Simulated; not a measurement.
## Te (P3_121, 3 atoms in the cell): energy less the reference against strain, fitted and tested on a withheld row

The database entry behind the starting cell differs from later determinations by our own check (inner coordinate of an old entry), so it need not match the best structure at ambient conditions.

System: Te (P3_121, 3 atoms in the cell), 3 Te in the cell. From the study “Te (P3_121, 3 atoms in the cell) under uniaxial strain along c”.

Method: DFT PBEsol, scalar-relativistic, plane waves, PAW; PAW set soft_1. Settings shared by all rows: cutoff 420 eV. Spin-orbit coupling is left out, which can matter for the heavy elements here. The PAW files were made for PBE; the program adapts parts of them to the functional of the run, but their partial waves stay those of PBE, an approximation that was not tested in this session. Only the zone centre was solved, so an instability at another wavevector cannot show here.

Stress is positive in compression; energies are extrapolated to zero smearing, and E0 is that at rest; the edges not held and the atoms are relaxed in each cell; all runs use 12×12×8 k points and Methfessel-Paxton smearing of 0.2 eV.

Computed values, one withheld:

```csv
strain (%),energy less the reference (meV/atom)
-4,7.920
-3,4.595
-2,2.084
-1,0.518
0,0.000
1,?
2,2.305
3,5.208
4,9.466
```

Q: Fit the rows given and predict the energy less the reference at strain = 1 %.

**Law.** Counted from rest, the energy starts with the square of the strain, and a cubic term holds the first anharmonic part. In symbols, E = c2 x² + c3 x³, x in %, with energy less the reference in meV/atom.

**Fit.** Least squares on 7 rows gives c2 = 0.54383 and c3 = 0.011994.

```csv
strain (%),computed,fit,computed − fit
-4,7.920,7.9337,-0.0137
-3,4.595,4.5706,0.0244
-2,2.084,2.0794,0.0046
-1,0.518,0.5318,-0.0138
2,2.305,2.2713,0.0337
3,5.208,5.2183,-0.0103
4,9.466,9.4689,-0.0029
```

The cubic term is positive, so stretching costs more than compression of the same size.

**Prediction.** At strain = 1 % the law predicts 0.5558 meV/atom. The computed value is 0.576 meV/atom, 0.0202 above the prediction. The row lies between fitted rows, so this is an interpolation. The miss is about equal to the rms residual of the fit, 0.0179.

Wall times in the study that this comes from, which may hold more runs than are used here (PBEsol, Te, 3 atoms, cutoff 420 eV), all on 4 threads of Intel Xeon at 2.50GHz (Skylake/Cascade Lake), shared host:

| run | k-mesh | runs | wall time |
| --- | --- | --- | --- |
| cell relaxation | 9×9×6 | 1 | 58 s |
| cell relaxation | 12×12×8 | 10 | 41 s to 3.8 min each |
| DFPT phonons | 12×12×8 | 9 | 3.2 to 8.6 min each |

[Logs are printed without paths, hosts, clocks, repeated set-up lines and the standing remarks that a program may print on its own settings, such as how far it seeks lower states.]

[Hosts, paths, dates, database ids (printed as entryN), source tags and the programs' standing remarks are cut or masked in the printed files.]
